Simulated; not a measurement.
# Cl_N (0) in a 72-atom cell of GaN (P6_3mc)

How does the lattice of GaN (P6_3mc) respond to Cl_N at charge 0, and which states lie at the filling edge? The model is a cell of 72 host atoms with 1 N taken out and 1 Cl put in.

Program: an electronic-structure code. Level of theory: plane-wave PAW DFT, r2SCAN; relaxation and single points of a defect supercell. Results are calculated unless marked as measured.

### 1. The structure

The cell holds 72 atoms: 36 Ga, 35 N and 1 Cl. Cell: a = 9.550 Å, b = 9.550 Å, c = 10.368 Å, α = 90.0°, β = 90.0°, γ = 120.0°. It derives from GaN (space group P6_3mc). Nearest the centre at fractional (0.556, 0.444, 0.438): Cl35 at 0.00 Å, Ga26 at 1.95 Å, Ga58 at 1.95 Å, Ga34 at 1.95 Å, Ga33 at 1.95 Å, N28 at 3.18 Å, N32 at 3.18 Å, N60 at 3.18 Å.

As a file:

```xyz
72
Lattice="9.5498 0.0000 0.0000 -4.7749 8.2704 0.0000 0.0000 0.0000 10.3677" Properties=species:S:1:pos:R:3 pbc="T T T"
Ga    1.5916    0.9189    2.5873
Ga    0.0000    1.8379    5.1792
N     1.5916    0.9189    4.5405
N     0.0000    1.8379    1.9486
Ga    1.5916    0.9189    7.7711
Ga    0.0000    1.8379   10.3630
N     1.5916    0.9189    9.7243
N     0.0000    1.8379    7.1324
Ga    0.0000    3.6757    2.5873
Ga   -1.5916    4.5947    5.1792
N     0.0000    3.6757    4.5405
N    -1.5916    4.5947    1.9486
Ga    0.0000    3.6757    7.7711
Ga   -1.5916    4.5947   10.3630
N     0.0000    3.6757    9.7243
N    -1.5916    4.5947    7.1324
Ga   -1.5916    6.4325    2.5873
Ga   -3.1833    7.3515    5.1792
N    -1.5916    6.4325    4.5405
N    -3.1833    7.3515    1.9486
Ga   -1.5916    6.4325    7.7711
Ga   -3.1833    7.3515   10.3630
N    -1.5916    6.4325    9.7243
N    -3.1833    7.3515    7.1324
Ga    4.7749    0.9189    2.5873
Ga    3.1833    1.8379    5.1792
N     4.7749    0.9189    4.5405
N     3.1833    1.8379    1.9486
Ga    4.7749    0.9189    7.7711
Ga    3.1833    1.8379   10.3630
N     4.7749    0.9189    9.7243
N     3.1833    1.8379    7.1324
Ga    3.1833    3.6757    2.5873
Ga    1.5916    4.5947    5.1792
Cl    3.1833    3.6757    4.5405
N     1.5916    4.5947    1.9486
Ga    3.1833    3.6757    7.7711
Ga    1.5916    4.5947   10.3630
N     3.1833    3.6757    9.7243
N     1.5916    4.5947    7.1324
Ga    1.5916    6.4325    2.5873
Ga    0.0000    7.3515    5.1792
N     1.5916    6.4325    4.5405
N     0.0000    7.3515    1.9486
Ga    1.5916    6.4325    7.7711
Ga    0.0000    7.3515   10.3630
N     1.5916    6.4325    9.7243
N     0.0000    7.3515    7.1324
Ga    7.9582    0.9189    2.5873
Ga    6.3665    1.8379    5.1792
N     7.9582    0.9189    4.5405
N     6.3665    1.8379    1.9486
Ga    7.9582    0.9189    7.7711
Ga    6.3665    1.8379   10.3630
N     7.9582    0.9189    9.7243
N     6.3665    1.8379    7.1324
Ga    6.3665    3.6757    2.5873
Ga    4.7749    4.5947    5.1792
N     6.3665    3.6757    4.5405
N     4.7749    4.5947    1.9486
Ga    6.3665    3.6757    7.7711
Ga    4.7749    4.5947   10.3630
N     6.3665    3.6757    9.7243
N     4.7749    4.5947    7.1324
Ga    4.7749    6.4325    2.5873
Ga    3.1833    7.3515    5.1792
N     4.7749    6.4325    4.5405
N     3.1833    7.3515    1.9486
Ga    4.7749    6.4325    7.7711
Ga    3.1833    7.3515   10.3630
N     4.7749    6.4325    9.7243
N     3.1833    7.3515    7.1324
```

Screening for the image-charge correction: ε∞ = (5.83, 5.83, 6.02), ε0 = (10.10, 10.10, 11.19), computed on the host (DFPT, PBEsol, on the r2SCAN cell), and a cell off the functional's own equilibrium shifts the ionic part.

The cell's shortest repeat is 9.5 Å.

### 2. Relaxing the atoms, r2SCAN

Each atom starts 0.05 Å or so off its site in a random direction: a symmetric start keeps its symmetry, and would miss off-centre moves and Jahn–Teller distortions. Forces are taken at one point at (¼, ¼, ¼).

Contents of q0.relax/input.yaml:

```yaml
crystal:
  lattice:
    - [3.18327254, 0.0, 0.0]
    - [-1.59163627, 2.75679489, 0.0]
    - [0.0, 0.0, 5.18383161]
  atoms:
    - { symbol: Ga, position: [0.66666667, 0.33333333, 0.49910624] }
    - { symbol: Ga, position: [0.33333333, 0.66666667, 0.99910624] }
    - { symbol: "N", position: [0.66666667, 0.33333333, 0.87589376] }
    - { symbol: "N", position: [0.33333333, 0.66666667, 0.37589376] }
  supercell: [3, 3, 2]
  defects: [{ substitution: { at: 34, symbol: Cl } }]
basis:
  ecutwfc: 500
  xc_grid: 2
hamiltonian:
  xc: r2scan
  pseudopotentials: { kind: paw, paw: { folder: soft_1 } }
kpoints:
  mp_grid: { grid: [1, 1, 1], shift: [0.25, 0.25, 0.25] }
scf:
  occupations: { method: fixed }
  max_iter: 60
output:
  forces: true
  charged_corrections: { epsilon: [5.83, 5.83, 6.02], static_epsilon: [10.1, 10.1, 11.19] }
relax:
  f_tol: 0.02
  max_steps: 80
  random_displacement: { amplitude: 0.05, seed: 6347 }
checkpoint:
  write: "../q0.relax.run"
  compress: false
  write_wavefunctions: true
  write_every: 100000
```

Started as:

```sh
$ dft run input.yaml --threads 4 --pin off --max-ram 15073MiB --backend cpu --events-out ev --progress --plain --runs-dir out
```

Numbers of over 12 decimals in the logs are rounded to 6 here.

What it wrote:

```text
[... repeated set-up lines and file paths are left out, and long positions are rounded to six places ...]
Engine: dft, x86_64-unknown-linux-gnu
Pseudopotentials: kind: paw
Pseudopotential: Ga, paw, valence charge 13, recommended cutoff 500 eV (meta_gga), soft_1/Ga.paw
Pseudopotential: N, paw, valence charge 5, recommended cutoff 500 eV (meta_gga), soft_1/N.paw
Pseudopotential: Cl, paw, valence charge 7, recommended cutoff 500 eV (meta_gga), soft_1/Cl.paw
Functional definition: r2SCAN
  parameter k0 = 0.174
  parameter k1 = 0.065
  parameter a1 = 4.9479
  exchange = r2scan_x(k0 = k0, k1 = k1, a1 = a1)
  correlation = r2scan_c
Crystal: 72 atoms, lattice volume = 818.845 Å³
Basis set: ecut = 500 eV, 20899 PW (Γ), exchange–correlation on 144×144×160 points (8 copies of the dense FFT grid, shifted against one another)
Bands: 397, of which v1, the nominal top of the filled ones, is band 325 counted from 1 (324 counted from 0)
Symmetry: 1 space group operations
k-points: 1
Non-local potential: Ga, projectors of the file, l = 0: 2, l = 1: 2, l = 2: 3, l = 3: 1
Non-local potential: N, projectors of the file, l = 0: 2, l = 1: 2, l = 2: 1
Non-local potential: Cl, projectors of the file, l = 0: 2, l = 1: 2, l = 2: 1
PAW form: soft (Blöchl's): semilocal exchange-correlation on the pseudo side does not see the compensation charge
PAW frozen core: Ga, regenerated for the run's functional (the file was generated under x = pbe(κ = 0.804, μ = 0.219515), c = pbe(β = 0.066725))
PAW frozen core: N, regenerated for the run's functional (the file was generated under x = pbe(κ = 0.804, μ = 0.219515), c = pbe(β = 0.066725))
PAW frozen core: Cl, regenerated for the run's functional (the file was generated under x = pbe(κ = 0.804, μ = 0.219515), c = pbe(β = 0.066725))
PAW one-centre angular grid: Ga, 590 points (default); XC on 160 Gauss nodes
PAW one-centre angular grid: N, 302 points (default); XC on 160 Gauss nodes
PAW one-centre angular grid: Cl, 302 points (default); XC on 160 Gauss nodes
Initial density: superposition of atomic densities (chi_scale 0.1, normalization cell, long waves kept (reshape's long-wave potential 0.13 eV rms))
Initial wavefunctions: pseudopotential atomic-orbital guess
Functional: x = r2scan, c = r2scan; τ floored in thin density (d = 2e-4 eV/Å³)
SCF iter   1: F=—  HF=-151059.216635 eV  |F-HF|=—  |Δ(HF+E_count)|=         —  Δρ=1.18e-1  dr2=1.09e2  dr2_τ=1.06e1  ethr=3.10e-3  ⟨swp⟩=4.0  Hψ=1060  notcnv=0  defer=69
preconditioner: auto → Resta (q_TF=auto, 2.625 Å⁻¹)  ε∞=4.4  [insulator: Δε(μ)=0.748 eV  Ē_g=17.938 eV  n_scr=236 (ndim 8)  ℏωp=33.1 eV  f_vac=0.000  ε∞_Penn≈4.4]
SCF iter   2: F=—  HF=-151035.676269 eV  |F-HF|=—  |Δ(HF+E_count)|=    2.35e1  Δρ=5.12e-2  dr2=1.50e1  dr2_τ=1.51e0  ethr=3.10e-3  ⟨swp⟩=4.0  Hψ=783  notcnv=0  defer=66
SCF iter   3: F=—  HF=-151035.990735 eV  |F-HF|=—  |Δ(HF+E_count)|=   3.14e-1  Δρ=1.84e-2  dr2=2.08e0  dr2_τ=1.42e-1  ethr=2.30e-3  ⟨swp⟩=5.0  Hψ=469  notcnv=0  defer=67
SCF iter   4: F=—  HF=-151035.897593 eV  |F-HF|=—  |Δ(HF+E_count)|=   9.31e-2  Δρ=4.60e-3  dr2=2.22e-1  dr2_τ=1.61e-2  ethr=3.21e-4  ⟨swp⟩=2.0  Hψ=763  notcnv=0  defer=69
SCF iter   5: F=—  HF=-151035.954383 eV  |F-HF|=—  |Δ(HF+E_count)|=   5.68e-2  Δρ=5.36e-3  dr2=5.83e-1  dr2_τ=1.34e-2  ethr=3.41e-5  ⟨swp⟩=4.0  Hψ=656  notcnv=0  defer=70  recentre
SCF iter   6: F=—  HF=-151035.960010 eV  |F-HF|=—  |Δ(HF+E_count)|=   5.63e-3  Δρ=2.74e-3  dr2=2.11e-1  dr2_τ=4.35e-3  ethr=3.41e-5  ⟨swp⟩=4.0  Hψ=666  notcnv=0  defer=70
SCF iter   7: F=—  HF=-151035.935541 eV  |F-HF|=—  |Δ(HF+E_count)|=   2.45e-2  Δρ=1.39e-3  dr2=5.22e-2  dr2_τ=8.52e-4  ethr=3.25e-5  ⟨swp⟩=4.0  Hψ=447  notcnv=0  defer=70
SCF iter   8: F=—  HF=-151035.930450 eV  |F-HF|=—  |Δ(HF+E_count)|=   5.09e-3  Δρ=4.90e-4  dr2=2.88e-3  dr2_τ=9.45e-5  ethr=8.02e-6  ⟨swp⟩=4.0  Hψ=449  notcnv=0  defer=70
SCF iter   9: F=—  HF=-151035.930741 eV  |F-HF|=—  |Δ(HF+E_count)|=   2.91e-4  Δρ=2.33e-4  dr2=1.28e-3  dr2_τ=2.54e-5  ethr=4.44e-7  ⟨swp⟩=2.0  Hψ=724  notcnv=0  defer=70
SCF iter  10: F=—  HF=-151035.930675 eV  |F-HF|=—  |Δ(HF+E_count)|=   6.57e-5  Δρ=8.85e-5  dr2=1.27e-4  dr2_τ=3.39e-6  ethr=1.97e-7  ⟨swp⟩=3.0  Hψ=661  notcnv=0  defer=70
SCF iter  11: F=—  HF=-151035.930672 eV  |F-HF|=—  |Δ(HF+E_count)|=   3.28e-6  Δρ=4.58e-5  dr2=2.78e-5  dr2_τ=1.65e-6  ethr=1.96e-8  ⟨swp⟩=2.0  Hψ=644  notcnv=0  defer=70
SCF iter  12: F=-151035.930666 eV  HF=-151035.930670 eV  |F-HF|=4.12e-6  |Δ(HF+E_count)|=   1.81e-6  Δρ=1.83e-5  dr2=5.78e-6  dr2_τ=6.43e-8  ethr=1.54e-9  ⟨swp⟩=5.0  Hψ=1334  notcnv=0
SCF 1 converged in 12 iterations: F = -151035.930666 eV  dr2 = 5.78e-6
  greatest PAW one-centre occupation: 0.994 electrons in one spin orbital (limit 2), on the Ga atom at site 57 (counted from 0), in its partial waves of l = 2
relax step   1: F+E_penalty+E_count = -151035.93066606 eV  Δ(F+E_penalty+E_count) = +0.000e0 eV  max|allowed force component| = 9.472e0 eV/Å  Δτ_max = 0.0000 Å  (12 SCF iters, dr2 threshold 1.00e-5 eV, accepted)
[... the SCF cycles and remarks between the steps are left out from here to the last step ...]
relax step   2: F+E_penalty+E_count = -151041.77651356 eV  Δ(F+E_penalty+E_count) = -5.846e0 eV  max|allowed force component| = 3.598e0 eV/Å  Δτ_max = 0.1949 Å  (6 SCF iters, dr2 threshold 1.00e-4 eV, accepted)
relax step   3: F+E_penalty+E_count = -151043.96761286 eV  Δ(F+E_penalty+E_count) = -2.191e0 eV  max|allowed force component| = 9.065e-1 eV/Å  Δτ_max = 0.2000 Å  (6 SCF iters, dr2 threshold 1.00e-4 eV, accepted)
relax step   4: F+E_penalty+E_count = -151044.14679734 eV  Δ(F+E_penalty+E_count) = -1.792e-1 eV  max|allowed force component| = 9.254e-2 eV/Å  Δτ_max = 0.0927 Å  (6 SCF iters, dr2 threshold 5.22e-5 eV, accepted)
relax step   5: F+E_penalty+E_count = -151044.14992704 eV  Δ(F+E_penalty+E_count) = -3.130e-3 eV  max|allowed force component| = 7.353e-2 eV/Å  Δτ_max = 0.0125 Å  (7 SCF iters, dr2 threshold 5.35e-7 eV, accepted)
relax step   6: F+E_penalty+E_count = -151044.15208005 eV  Δ(F+E_penalty+E_count) = -2.153e-3 eV  max|allowed force component| = 4.233e-2 eV/Å  Δτ_max = 0.0096 Å  (6 SCF iters, accepted)
relax step   7: F+E_penalty+E_count = -151044.15286044 eV  Δ(F+E_penalty+E_count) = -7.804e-4 eV  max|allowed force component| = 1.225e-2 eV/Å  Δτ_max = 0.0203 Å  (6 SCF iters, dr2 threshold 5.94e-7 eV, accepted)
iter 1 solved again at ethr=6.28e-11 eV; its pass at ethr=3.10e-3 eV (dr2=4.09e-7 eV) is discarded
SCF iter   1: F=—  HF=-151044.152861 eV  |F-HF|=—  |Δ(HF+E_count)|=         —  Δρ=7.00e-6  dr2=4.09e-7  dr2_τ=4.45e-8  ethr=6.28e-11  ⟨swp⟩=1.0  Hψ=1008  notcnv=0  defer=68
SCF iter   2: F=—  HF=-151044.152861 eV  |F-HF|=—  |Δ(HF+E_count)|=   7.59e-8  Δρ=3.34e-6  dr2=1.07e-7  dr2_τ=6.58e-9  ethr=6.28e-11  ⟨swp⟩=3.0  Hψ=664  notcnv=0  defer=68
SCF iter   3: F=-151044.152861 eV  HF=-151044.152861 eV  |F-HF|=2.20e-8  |Δ(HF+E_count)|=   3.77e-8  Δρ=2.14e-6  dr2=4.82e-8  dr2_τ=5.58e-10  ethr=1.54e-11  ⟨swp⟩=4.0  Hψ=1225  notcnv=0
SCF 8 converged in 3 iterations: F = -151044.152861 eV  dr2 = 4.82e-8
relax step   8: F+E_penalty+E_count = -151044.15286080 eV  Δ(F+E_penalty+E_count) = -3.538e-7 eV  max|allowed force component| = 1.226e-2 eV/Å  Δτ_max = 0.0000 Å  (3 SCF iters, accepted)
NSCF: frozen V_eff on 1 k-points
the band table was solved once a step of the walk had ended and its energy, with any forces and stress, was formed, with the checks that follow a solve (1513 applications of the Hamiltonian). They found nothing against the state; [...]
iter 1 solved again at ethr=7.41e-12 eV; its pass at ethr=3.10e-3 eV (dr2=4.81e-8 eV) is discarded
SCF iter   1: F=—  HF=-151044.152861 eV  |F-HF|=—  |Δ(HF+E_count)|=         —  Δρ=2.14e-6  dr2=4.81e-8  dr2_τ=5.58e-10  ethr=7.41e-12  ⟨swp⟩=1.0  Hψ=1103  notcnv=0
SCF iter   2: F=-151044.152861 eV  HF=-151044.152861 eV  |F-HF|=9.58e-9  |Δ(HF+E_count)|=   1.69e-8  Δρ=1.50e-6  dr2=2.40e-8  dr2_τ=2.61e-10  ethr=7.41e-12  ⟨swp⟩=3.0  Hψ=1051  notcnv=0
SCF 9 converged in 2 iterations: F = -151044.152861 eV  dr2 = 2.40e-8
NSCF: frozen V_eff on 1 k-points
the band table was solved once a step of the walk had ended and its energy, with any forces and stress, was formed, with the checks that follow a solve (1135 applications of the Hamiltonian). They found nothing against the state; [...]
SCF converged after 2 iterations
Free energy (F): -151044.152861 eV
Harris-Foulkes:  -151044.152861 eV  (|F-HF|=9.58e-9)
Internal energy: -151044.152861 eV  (E = F + TS)
E sigma→0 (E₀):  -151044.152861 eV
Fermi energy:    13.330690 eV
--- Per-component energies (eV) ---
  E_band       = -456.555443
  E_kinetic    = 8709.084895
  E_local      = -51257.670226  (includes V_loc(G=0)·N_el)
  E_nonlocal   = -1916.507008
  E_hartree    = 32532.779860
  E_xc         = -4229.246099
  E_vxc        = -5104.768095  (∫ρ·V_xc dr)
  E_paw        = -77613.843789  (= ΣΔE_a)
  E_vpaw       = -16229.785688  (= ΣTr[D̂ρ^β])
  E_aug_tail   = 0.000966  (compensation charges beyond the density's cutoff)
  E_vtau       = 277.530035  (kinetic-family band-sum trace: ∫τ·v_τ [+ j·A + Jᵃ·Aᵃ] dr)
  E_ewald      = -57244.069933
  E_core_change = -24.681527  (= ΣΔE_core)
  E_smearing   = -0.000000  (= −TS)
  E_closure    = 0.000000  (closes the sum)
  Σ components = -151044.152861   (vs F -151044.152861, Δ=0.00e0)
--- Forces (eV/Å), atoms counted from 1 ---
  atom   1  Ga     0.00275485     0.00277441     0.00324374
  atom   2  Ga     0.00164469     0.00610626    -0.00436727
  [... 23 atoms left out ...]
  atom  26  Ga     0.00139483    -0.00118525     0.00035246
  [... 1 atom left out ...]
  atom  28  N      0.00238859     0.00015036    -0.00220611
  [... 3 atoms left out ...]
  atom  32  N      0.00102499    -0.00438848     0.00145662
  atom  33  Ga    -0.00167707    -0.00064341     0.00154676
  atom  34  Ga    -0.00397996     0.00114309     0.01141244
  atom  35  Cl     0.00523955    -0.00079840    -0.00517260
  atom  36  N     -0.00252725     0.00059871    -0.00530682
  [... 21 atoms left out ...]
  atom  58  Ga    -0.00723119    -0.00469553    -0.00004233
  [... 1 atom left out ...]
  atom  60  N      0.00568001     0.00245835     0.00142438
  [... 3 atoms left out ...]
  atom  64  N      0.00473724     0.00400248    -0.00729841
  [... 8 atoms left out ...]
  max |Σ_I F_I| component: 1.53e-3 eV/Å
--- Band table (eV) ---
  k-point 0: bands = ["-8.5358", "-7.0451", "-6.8837", "-6.8506", [... 389 left out ...] "18.7321", "18.8120", "18.9435", "19.0296"]
--- Relaxed structure (8 steps of the walk, 8 accepted, 0 SCFs on fresh bases) ---
  F+E_penalty+E_count = -151044.15286080 eV   max|allowed force component| = 1.226e-2 eV/Å
  atoms:
    - { symbol: Ga, position: [0.220084, 0.109329, 0.247455] }
    - { symbol: Ga, position: [0.108521, 0.220206, 0.500889] }
    [... 23 atoms left out ...]
    - { symbol: Ga, position: [0.420961, 0.176585, 0.513283] }
    [... 1 atom left out ...]
    - { symbol: N, position: [0.441411, 0.216875, 0.184280] }
    [... 3 atoms left out ...]
    - { symbol: N, position: [0.442278, 0.219356, 0.692797] }
    - { symbol: Ga, position: [0.555226, 0.443732, 0.203295] }
    - { symbol: Ga, position: [0.418206, 0.579651, 0.513852] }
    - { symbol: Cl, position: [0.555396, 0.444730, 0.435554] }
    - { symbol: N, position: [0.441772, 0.557224, 0.183691] }
    [... 21 atoms left out ...]
    - { symbol: Ga, position: [0.824435, 0.578479, 0.513474] }
    [... 1 atom left out ...]
    - { symbol: N, position: [0.782139, 0.557540, 0.183960] }
    [... 3 atoms left out ...]
    - { symbol: N, position: [0.778893, 0.555828, 0.692578] }
    [... 8 atoms left out ...]
```

Run time: 2.6 min. Hardware: 4 threads of Intel Xeon 6975P-C (Granite Rapids), shared host; peak memory 3 GiB; 8.7 min of CPU time.

Step by step:

```
step  energy less that of the first step (eV)  largest force component (eV/Å)
   1                                   0.0000                          9.4716
   2                                  -5.8458                          3.5979
   3                                  -8.0369                          0.9065
   4                                  -8.2161                          0.0925
   5                                  -8.2193                          0.0735
   6                                  -8.2214                          0.0423
   7                                  -8.2222                          0.0123
   8                                  -8.2222                          0.0123
```

The atoms that moved most (Å, from the sites as typed, ahead of the random displacement, the mean shift of all atoms taken out):

```csv
atom,dx,dy,dz,length
Ga33,0.003,0.000,-0.476,0.476
Ga34,-0.363,0.205,0.152,0.443
Ga58,0.339,0.195,0.148,0.418
Ga26,-0.003,-0.372,0.146,0.399
Ga62,0.040,0.023,-0.054,0.071
Ga38,-0.036,0.022,-0.056,0.070
Ga30,0.000,-0.044,-0.050,0.067
N40,-0.018,0.006,0.055,0.058
```

The largest force component ends at 0.0123 eV/Å, within the tolerance of 0.02 eV/Å. The energy fell by 8.22 eV, counted from the randomly displaced start.

Neighbours of Cl35 at the end:

| atom | distance (Å) |
| --- | --- |
| Ga26 | 2.360 |
| Ga58 | 2.367 |
| Ga34 | 2.392 |
| Ga33 | 2.408 |
| N43 | 3.200 |
| N67 | 3.203 |
| N11 | 3.205 |
| N3 | 3.212 |
| N36 | 3.212 |
| N60 | 3.213 |
| N59 | 3.214 |
| N27 | 3.214 |
| N28 | 3.215 |
| N64 | 3.243 |
| N40 | 3.248 |
| N32 | 3.254 |

(Part 1 of 2 ends here.)

[Logs are printed without paths, hosts, clocks, repeated set-up lines and the standing remarks that a program may print on its own settings, such as how far it seeks lower states.]

[Hosts, paths, dates, database ids (printed as entryN), source tags and the programs' standing remarks are cut or masked in the printed files.]

[A defect's name tells the site on which it was built; relaxed atoms can leave that site.]

[For some hosts the program warned that the k-mesh of the response run may be too coarse for force constants and the static dielectric constant; such warnings are not shown here.]
